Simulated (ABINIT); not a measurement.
**AgBr (Fm-3m): G0W0 on several meshes in ABINIT**

How does the mesh move the gap of AgBr (Fm-3m)?

Main program and level: ABINIT 10.8.3; LDA and many-body steps on it, plane waves.

The database entry behind the starting cell differs from later determinations by our own check (about 0.6 % short of the room-temperature cell), so it need not match the best structure at ambient conditions.

## (1) The structure

The structure is cubic, space group Fm-3m (No. 225). Conventional cell: a = 5.740 Å, b = 5.740 Å, c = 5.740 Å, α = 90.00°, β = 90.00°, γ = 90.00°. Nearest to Ag lie 6 Br at 2.87 Å. Nearest to Br lie 6 Ag at 2.87 Å. Farther neighbours and most contacts between anions are not listed.

The cell and positions come from the Crystallography Open Database and are kept as given unless a step says otherwise.

## (2) Empty states on the mesh, 4×4×4 mesh, 162 bands

This step: ABINIT 10.8.3; DFT, LDA, plane waves, norm-conserving pseudopotentials.

The sums over transitions need many empty states on a uniform mesh; this step solves for them.

Contents of run.abi:

```
acell 3*1.0 Angstrom
rprim 
  -0.000000000000 2.870150000000 2.870150000000
  2.870150000000 0.000000000000 2.870150000000
  2.870150000000 2.870150000000 0.000000000000
ntypat 2
znucl 47 35
natom 2
typat 1 2
xred 
  0.000000000000 0.000000000000 0.000000000000
  0.500000000000 0.500000000000 0.500000000000
pp_dirpath "pseudos"
pseudos "Ag.upf, Br.upf"
ecut 39
ngkpt 4 4 4
nshiftk 1
shiftk 0 0 0
kptopt 1
chksymbreak 0
irdden 1
istwfk *1
nband 162
prtvol 0
optdriver 6
gwr_task "HDIAGO"
paral_kgb 0
occopt 1
indata_prefix "in"
outdata_prefix "out"
tmpdata_prefix "tmp"
```

Command:

```sh
OMP_NUM_THREADS=1 mpirun -n 4 abinit run.abi > log
```

Numbers of over 12 decimals in the logs are rounded to 6 here.

The log of the run:

```text
.Version 10.8.3 of ABINIT. v10.8.2 released Aug 2026.

 Symmetries : space group Fm -3 m (#225); Bravais cF (face-center cubic)
[... echo of the input left out ...]
== DATASET  1 ==================================================================
-   mpi_nproc: 4, omp_nthreads: 1 (-1 if OMP is not activated)

--- !DatasetInfo
iteration_state: {dtset: 1, }
dimensions: {natom: 2, nkpt: 8, mband: 162, nsppol: 1, nspinor: 1, nspden: 1, mpw: 3727, }
cutoff_energies: {ecut:  39.0, pawecutdg:  -1.0, }
[...]
Indirect band gap semiconductor
 Fundamental gap:     0.374 (eV)
   VBM:     4.680 (eV) at k: [ 5.0000E-01,  0.0000E+00,  0.0000E+00]
   CBM:     5.054 (eV) at k: [ 0.0000E+00,  0.0000E+00,  0.0000E+00]
 Direct gap:         2.306 (eV) at k: [ 0.0000E+00,  0.0000E+00,  0.0000E+00]

== END DATASET(S) ==============================================================
================================================================================

 -outvars: echo values of variables after computation  --------
           etotal      0.0000000000E+00
            nband         162
             nkpt           8
          spgroup         225
 [... the other variables as echoed above ...]

 Calculation completed.
```

Elapsed: 78 s, on 4 MPI ranks of Intel Xeon Platinum 8488C (Sapphire Rapids), shared host; peak memory 3.2 GiB.

This step gave:

```yaml
gap: 0.3744 eV
k_of_the_valence_top: 0.5, 0, 0
k_of_the_conduction_bottom: 0, 0, 0
least_direct_gap: 2.306 eV
k_points_computed: 8
lowest_point_of_the_top_converged_band_above_the_valence_top: 110.2391 eV
```

On this mesh the gap is 0.374 eV.

The density comes from a self-consistent run that is not shown.

## (3) Screening, 4×4×4 mesh, 70 bands, screening to 141.5 eV

The RPA dielectric matrix is built and inverted for each q.

This step: RPA screening on LDA, plane waves, norm-conserving pseudopotentials.

Changes to run.abi since step 2:

```diff
@@ -20,10 +20,11 @@
 chksymbreak 0
-irdden 1
 istwfk *1
-nband 162
-prtvol 0
-optdriver 6
-gwr_task "HDIAGO"
-paral_kgb 0
 occopt 1
+irdwfk 1
+optdriver 3
+nband 70
+ecuteps 5.2
+inclvkb 2
+awtr 1
+symchi 1
 indata_prefix "in"
```

The log of the run:

```text
.Version 10.8.3 of ABINIT. v10.8.2 released Aug 2026.

 Symmetries : space group Fm -3 m (#225); Bravais cF (face-center cubic)
[... echo of the input left out ...]
== DATASET  1 ==================================================================
-   mpi_nproc: 4, omp_nthreads: 1 (-1 if OMP is not activated)

--- !DatasetInfo
iteration_state: {dtset: 1, }
dimensions: {natom: 2, nkpt: 8, mband: 70, nsppol: 1, nspinor: 1, nspden: 1, mpw: 3727, }
cutoff_energies: {ecut:  39.0, pawecutdg:  -1.0, }
electrons: {nelect:   2.60000000E+01, charge:   0.00000000E+00, occopt:   1.00000000E+00, tsmear:   1.00000000E-02, }

 SCREENING: Calculation of the susceptibility and dielectric matrices

 Based on a program developped by R.W. Godby, V. Olevano, G. Onida, and L. Reining.
 Incorporated in ABINIT by V. Olevano, G.-M. Rignanese, and M. Torrent.
.Using double precision arithmetic ; gwpc =  8

[... cell and pseudopotentials left out ...]
--------------------------------------------------------------------------------

 ==== K-mesh for the wavefunctions ====
 Number of points in the irreducible wedge :     8
[... list of points left out ...]
 Together with 48 symmetry operations and time-reversal symmetry
 yields    64 points in the full Brillouin Zone.

 ==== Q-mesh for the screening function ====
 Number of points in the irreducible wedge :     8
[... list of points left out ...]
 Together with 48 symmetry operations and time-reversal symmetry
 yields    64 points in the full Brillouin Zone.

 setmesh: FFT mesh size selected  =    30x   30x   30
          total number of points  =        27000

 vcoul_init : cutoff-mode = AUXILIARY_FUNCTION
 q-points for optical limit:   1
     1)      0.000010    0.000020    0.000030

- screening: taking advantage of time-reversal symmetry
- Maximum band index for partially occupied states nbvw = 13
- Remaining bands to be divided among processors   nbcw = 57
- Number of bands treated by each node ~14

 Number of electrons calculated from density =   26.0000; Expected =   26.0000
 average of density, n =  0.081477
 r_s =    1.4310
 omega_plasma =   27.5342 [eV]

 calculating chi0 at frequencies [eV] :
  1    0.000000E+00    0.000000E+00
  2    0.000000E+00    2.753418E+01

--------------------------------------------------------------------------------
  q-point number  1        q = ( 0.000000, 0.000000, 0.000000) [r.l.u.]
--------------------------------------------------------------------------------
[... chi0 elements left out ...]
 For q-point:  0.000010 0.000020 0.000030
  dielectric constant =   7.7498
  dielectric constant without local fields =   8.2988

  Average fulfillment of the sum rule on Im[epsilon] for q-point    1 :     53.60  [%]
[... wings left out ...]
  q-point number  2        q = ( 0.250000, 0.000000, 0.000000) [r.l.u.]
--------------------------------------------------------------------------------
[... chi0 elements left out ...]
  Average fulfillment of the sum rule on Im[epsilon] for q-point    2 :     69.53  [%]

 [... 6 further q-points ...]
```

Wall time 29 s (4 MPI ranks); peak memory 0.8 GiB.

Numbers from this step:

| Quantity | Value |
| --- | --- |
| ε∞ with local fields, on this mesh, along the program's q direction | 7.750 |
| the same without local fields | 8.299 |
| plasma frequency | 27.53 eV |
| plane waves in the screening matrix | 169 |

Local fields lower ε∞ by 7 %. On a Γ-centred mesh this coarse the value itself is usually too large, while a short band sum pulls it down.

## (4) 4×4×4

The self-energy is evaluated for the states that the input lists, and the levels follow from it, in one-shot runs by the linearised quasiparticle equation.

This step: G0W0 on LDA, plane waves, norm-conserving pseudopotentials.

Changes to run.abi since step 3:

```diff
@@ -23,8 +23,17 @@
 irdwfk 1
-optdriver 3
+optdriver 4
 nband 70
+gwcalctyp 0
+ecutsigx 39
+symsigma 1
+nkptgw 2
+kptgw 
+  0.5000000000 0.0000000000 0.0000000000
+  0.0000000000 0.0000000000 0.0000000000
+bdgw 
+  12 15
+  11 17
 ecuteps 5.2
-inclvkb 2
-awtr 1
-symchi 1
+irdscr 1
+ppmodel 1
 indata_prefix "in"
```

The log of the run:

```text
.Version 10.8.3 of ABINIT. v10.8.2 released Aug 2026.

 Symmetries : space group Fm -3 m (#225); Bravais cF (face-center cubic)
[... echo of the input left out ...]
== DATASET  1 ==================================================================
-   mpi_nproc: 4, omp_nthreads: 1 (-1 if OMP is not activated)

--- !DatasetInfo
iteration_state: {dtset: 1, }
dimensions: {natom: 2, nkpt: 8, mband: 70, nsppol: 1, nspinor: 1, nspden: 1, mpw: 3727, }
cutoff_energies: {ecut:  39.0, pawecutdg:  -1.0, }
electrons: {nelect:   2.60000000E+01, charge:   0.00000000E+00, occopt:   1.00000000E+00, tsmear:   1.00000000E-02, }

 SIGMA: Calculation of the GW corrections

 Based on a program developped by R.W. Godby, V. Olevano, G. Onida, and L. Reining.
 Incorporated in ABINIT by V. Olevano, G.-M. Rignanese, and M. Torrent.
.Using double precision arithmetic ; gwpc =  8

[... cell and pseudopotentials left out ...]
--------------------------------------------------------------------------------

 ==== K-mesh for the wavefunctions ====
 Number of points in the irreducible wedge :     8
[... list of points left out ...]
 Together with 48 symmetry operations and time-reversal symmetry
 yields    64 points in the full Brillouin Zone.

 ==== Q-mesh for screening function ====
 Number of points in the irreducible wedge :     8
[... list of points left out ...]
 Together with 48 symmetry operations and time-reversal symmetry
 yields    64 points in the full Brillouin Zone.

 vcoul_init : cutoff-mode = AUXILIARY_FUNCTION
 q-points for optical limit:   1
     1)      0.000010    0.000020    0.000030
 setmesh: FFT mesh size selected  =    45x   45x   45
          total number of points  =        91125

 Number of electrons calculated from density =   26.0000; Expected =   26.0000
 average of density, n =  0.081477
 r_s =    1.4310
 omega_plasma =   27.5342 [eV]

 === KS Band Gaps ===
  >>>> For spin  1
   Minimum direct gap =   2.3059 [eV], located at k-point      :   0.0000  0.0000  0.0000
   Fundamental gap    =   0.3744 [eV], Top of valence bands at :   0.5000  0.0000  0.0000
                                       Bottom of conduction at :   0.0000  0.0000  0.0000
 SIGMA fundamental parameters:
 PLASMON POLE MODEL  1
 number of plane-waves for SigmaX                 3719
 number of plane-waves for SigmaC and W            169
 number of plane-waves for wavefunctions          3719
 number of bands                                    70
 number of independent spin polarizations            1
 number of spinorial components                      1
 number of k-points in IBZ                           8
 number of q-points in IBZ                           8
 number of symmetry operations                      48
 number of k-points in BZ                           64
 number of q-points in BZ                           64
 number of frequencies for dSigma/dE                 9
 frequency step for dSigma/dE [eV]                0.25
 number of omega for Sigma on real axis              0
 max omega for Sigma on real axis  [eV]           0.00
 zcut for avoiding poles [eV]                     0.10

 EPSILON^-1 parameters (SCR file):
 dimension of the eps^-1 matrix on file            169
 dimension of the eps^-1 matrix used               169
 number of plane-waves for wavefunctions          3719
 number of bands                                    70
 number of q-points in IBZ                           8
 number of frequencies                               2
 number of real frequencies                          1
 number of imag frequencies                          1

 matrix elements of self-energy operator (all in [eV])

 Perturbative Calculation

--- !SelfEnergy_ee
iteration_state: {dtset: 1, }
kpoint     : [   0.500,    0.000,    0.000, ]
spin       : 1
KS_gap     :    3.498
QP_gap     :    4.599
Delta_QP_KS:    1.102
data: !SigmaeeData |
     Band     E0 <VxcDFT>   SigX SigC(E0)      Z dSigC/dE  Sig(E)    E-E0       E
       12   4.680 -19.533 -23.873   3.680   0.796  -0.257 -20.059  -0.525   4.154
       13   4.680 -19.533 -23.873   3.680   0.796  -0.257 -20.059  -0.525   4.154
       14   8.177  -9.321  -4.844  -3.782   0.830  -0.205  -8.744   0.576   8.753
       15  11.049 -13.643  -7.409  -4.800   0.796  -0.256 -12.501   1.142  12.192

--- !SelfEnergy_ee
iteration_state: {dtset: 1, }
kpoint     : [   0.000,    0.000,    0.000, ]
spin       : 1
KS_gap     :    2.306
QP_gap     :    3.687
Delta_QP_KS:    1.381
data: !SigmaeeData |
     Band     E0 <VxcDFT>   SigX SigC(E0)      Z dSigC/dE  Sig(E)    E-E0       E
       11   2.748 -13.138 -16.629   2.696   0.794  -0.259 -13.770  -0.632   2.116
       12   2.748 -13.138 -16.629   2.696   0.794  -0.259 -13.770  -0.632   2.116
       13   2.748 -13.138 -16.629   2.696   0.794  -0.259 -13.770  -0.632   2.116
       14   5.054 -11.110  -6.661  -3.540   0.824  -0.214 -10.361   0.748   5.802
       15  14.535 -11.722  -6.604  -4.204   0.814  -0.229 -10.978   0.744  15.279
       16  14.535 -11.722  -6.604  -4.204   0.814  -0.229 -10.978   0.744  15.279
       17  14.535 -11.722  -6.604  -4.204   0.814  -0.229 -10.978   0.744  15.279

== END DATASET(S) ==============================================================
================================================================================

 -outvars: echo values of variables after computation  --------
           etotal      0.0000000000E+00
            nband          70
             nkpt           8
          spgroup         225
 [... the other variables as echoed above ...]

 Calculation completed.
```

It took 8 s on 4 MPI ranks; peak memory 0.78 GiB; 30 s of CPU time.

This step gave:

```
G0W0 gap on the points computed              : 1.648 eV
starting gap on the mesh                     : 0.3744 eV
k of the valence top                         : 0.5, 0, 0
k of the conduction bottom                   : 0, 0, 0
Z at the valence top                         : 0.796
Z at the conduction bottom                   : 0.824
least direct G0W0 gap on the computed points : 3.686 eV
```

The gap on the mesh goes from 0.37 eV to 1.65 eV, a correction of +1.27 eV.

## (5) Empty states on the mesh, 6×6×6 mesh, 76 bands

This step: DFT, LDA, plane waves, norm-conserving pseudopotentials.

Changes to run.abi since step 4:

```diff
@@ -15,3 +15,3 @@
 ecut 39
-ngkpt 4 4 4
+ngkpt 6 6 6
 nshiftk 1
@@ -20,20 +20,10 @@
 chksymbreak 0
+iscf -2
+irdden 1
 istwfk *1
-occopt 1
-irdwfk 1
-optdriver 4
-nband 70
-gwcalctyp 0
-ecutsigx 39
-symsigma 1
-nkptgw 2
-kptgw 
-  0.5000000000 0.0000000000 0.0000000000
-  0.0000000000 0.0000000000 0.0000000000
-bdgw 
-  12 15
-  11 17
-ecuteps 5.2
-irdscr 1
-ppmodel 1
+nband 76
+nbdbuf 6
+tolwfr 1e-09
+nstep 60
+prtvol 0
 indata_prefix "in"
```

The log of the run:

```text
.Version 10.8.3 of ABINIT. v10.8.2 released Aug 2026.

 Symmetries : space group Fm -3 m (#225); Bravais cF (face-center cubic)
[... echo of the input left out ...]
== DATASET  1 ==================================================================
-   mpi_nproc: 4, omp_nthreads: 1 (-1 if OMP is not activated)

--- !DatasetInfo
iteration_state: {dtset: 1, }
dimensions: {natom: 2, nkpt: 16, mband: 76, nsppol: 1, nspinor: 1, nspden: 1, mpw: 3730, }
cutoff_energies: {ecut:  39.0, pawecutdg:  -1.0, }
[...]
1.86239    1.86239    1.89445    1.89445    1.95575    1.96369    1.96369    1.96369
   2.09307    2.09307    2.09307    2.35026    2.44255    2.44255    2.44255    2.57876
   2.57876    2.65292    2.65292    2.65295
 prteigrs : prtvol=0 or 1, do not print more k-points.

== END DATASET(S) ==============================================================
================================================================================

 -outvars: echo values of variables after computation  --------
            nband          76
             nkpt          16
          spgroup         225
 [... the other variables as echoed above ...]

 Calculation completed.
```

The job ended after 33 s (4 MPI ranks; peak memory 0.37 GiB; 2.2 min of CPU time).

This step gave:

```
gap                                                           : 0.3742 eV
k of the valence top                                          : 0.5, 0, 0
k of the conduction bottom                                    : 0, 0, 0
least direct gap                                              : 2.306 eV
k points computed                                             : 16
lowest point of the top converged band, above the valence top : 58.2658 eV
```

On this mesh the gap is 0.374 eV.

## (6) Screening, 6×6×6 mesh, 70 bands, screening to 141.5 eV

This step: RPA screening on LDA, plane waves, norm-conserving pseudopotentials.

Changes to run.abi since step 5:

```diff
@@ -20,10 +20,11 @@
 chksymbreak 0
-iscf -2
-irdden 1
 istwfk *1
-nband 76
-nbdbuf 6
-tolwfr 1e-09
-nstep 60
-prtvol 0
+occopt 1
+irdwfk 1
+optdriver 3
+nband 70
+ecuteps 5.2
+inclvkb 2
+awtr 1
+symchi 1
 indata_prefix "in"
```

The log of the run:

```text
.Version 10.8.3 of ABINIT. v10.8.2 released Aug 2026.

 Symmetries : space group Fm -3 m (#225); Bravais cF (face-center cubic)
[... echo of the input left out ...]
== DATASET  1 ==================================================================
-   mpi_nproc: 4, omp_nthreads: 1 (-1 if OMP is not activated)

--- !DatasetInfo
iteration_state: {dtset: 1, }
dimensions: {natom: 2, nkpt: 16, mband: 70, nsppol: 1, nspinor: 1, nspden: 1, mpw: 3730, }
cutoff_energies: {ecut:  39.0, pawecutdg:  -1.0, }
electrons: {nelect:   2.60000000E+01, charge:   0.00000000E+00, occopt:   1.00000000E+00, tsmear:   1.00000000E-02, }

 SCREENING: Calculation of the susceptibility and dielectric matrices

 Based on a program developped by R.W. Godby, V. Olevano, G. Onida, and L. Reining.
 Incorporated in ABINIT by V. Olevano, G.-M. Rignanese, and M. Torrent.
.Using double precision arithmetic ; gwpc =  8

[... cell and pseudopotentials left out ...]
--------------------------------------------------------------------------------

 ==== K-mesh for the wavefunctions ====
 Number of points in the irreducible wedge :    16
[... list of points left out ...]
 Together with 48 symmetry operations and time-reversal symmetry
 yields   216 points in the full Brillouin Zone.

 ==== Q-mesh for the screening function ====
 Number of points in the irreducible wedge :    16
[... list of points left out ...]
 Together with 48 symmetry operations and time-reversal symmetry
 yields   216 points in the full Brillouin Zone.

 setmesh: FFT mesh size selected  =    30x   30x   30
          total number of points  =        27000

 vcoul_init : cutoff-mode = AUXILIARY_FUNCTION
 q-points for optical limit:   1
     1)      0.000010    0.000020    0.000030

- screening: taking advantage of time-reversal symmetry
- Maximum band index for partially occupied states nbvw = 13
- Remaining bands to be divided among processors   nbcw = 57
- Number of bands treated by each node ~14

 Number of electrons calculated from density =   26.0000; Expected =   26.0000
 average of density, n =  0.081477
 r_s =    1.4310
 omega_plasma =   27.5342 [eV]

 calculating chi0 at frequencies [eV] :
  1    0.000000E+00    0.000000E+00
  2    0.000000E+00    2.753418E+01

--------------------------------------------------------------------------------
  q-point number  1        q = ( 0.000000, 0.000000, 0.000000) [r.l.u.]
--------------------------------------------------------------------------------
[... chi0 elements left out ...]
 For q-point:  0.000010 0.000020 0.000030
  dielectric constant =   6.6724
  dielectric constant without local fields =   7.1964

  Average fulfillment of the sum rule on Im[epsilon] for q-point    1 :     53.65  [%]
[... wings left out ...]
  q-point number  2        q = ( 0.166667, 0.000000, 0.000000) [r.l.u.]
--------------------------------------------------------------------------------
[... chi0 elements left out ...]
  Average fulfillment of the sum rule on Im[epsilon] for q-point    2 :     73.86  [%]

 [... 14 further q-points ...]
```

The job ended after 2.1 min (4 MPI ranks; peak memory 1.3 GiB; 8.2 min of CPU time).

Numbers from this step:

- ε∞ with local fields, on this mesh, along the program's q direction: 6.672
- the same without local fields: 7.196
- plasma frequency: 27.53 eV
- plane waves in the screening matrix: 169

(Continued in part 2 of 2.)

[Paths, hosts, dates, memory and timing lines, banners, echoed tables and standing remarks are left out of the program output.]

[Logs are printed without paths, hosts, clocks, repeated set-up lines and the standing remarks that a program may print on its own settings, such as how far it seeks lower states.]

[Runs of the session that timed out or met a known fault of the program may be left out.]

[Hosts, paths, dates, database ids (printed as entryN), source tags and the programs' standing remarks are cut or masked in the printed files.]

[G0W0 gaps are taken among the corrected bands and points alone; a level outside them can change the order at an edge.]

[Where the unnamed code stands beside ABINIT at settings called matched, ABINIT's density can come from a denser mesh and the files from another edition; pairs whose starting gaps differed by over 0.03 eV were left out, so agreement reads better than it is.]
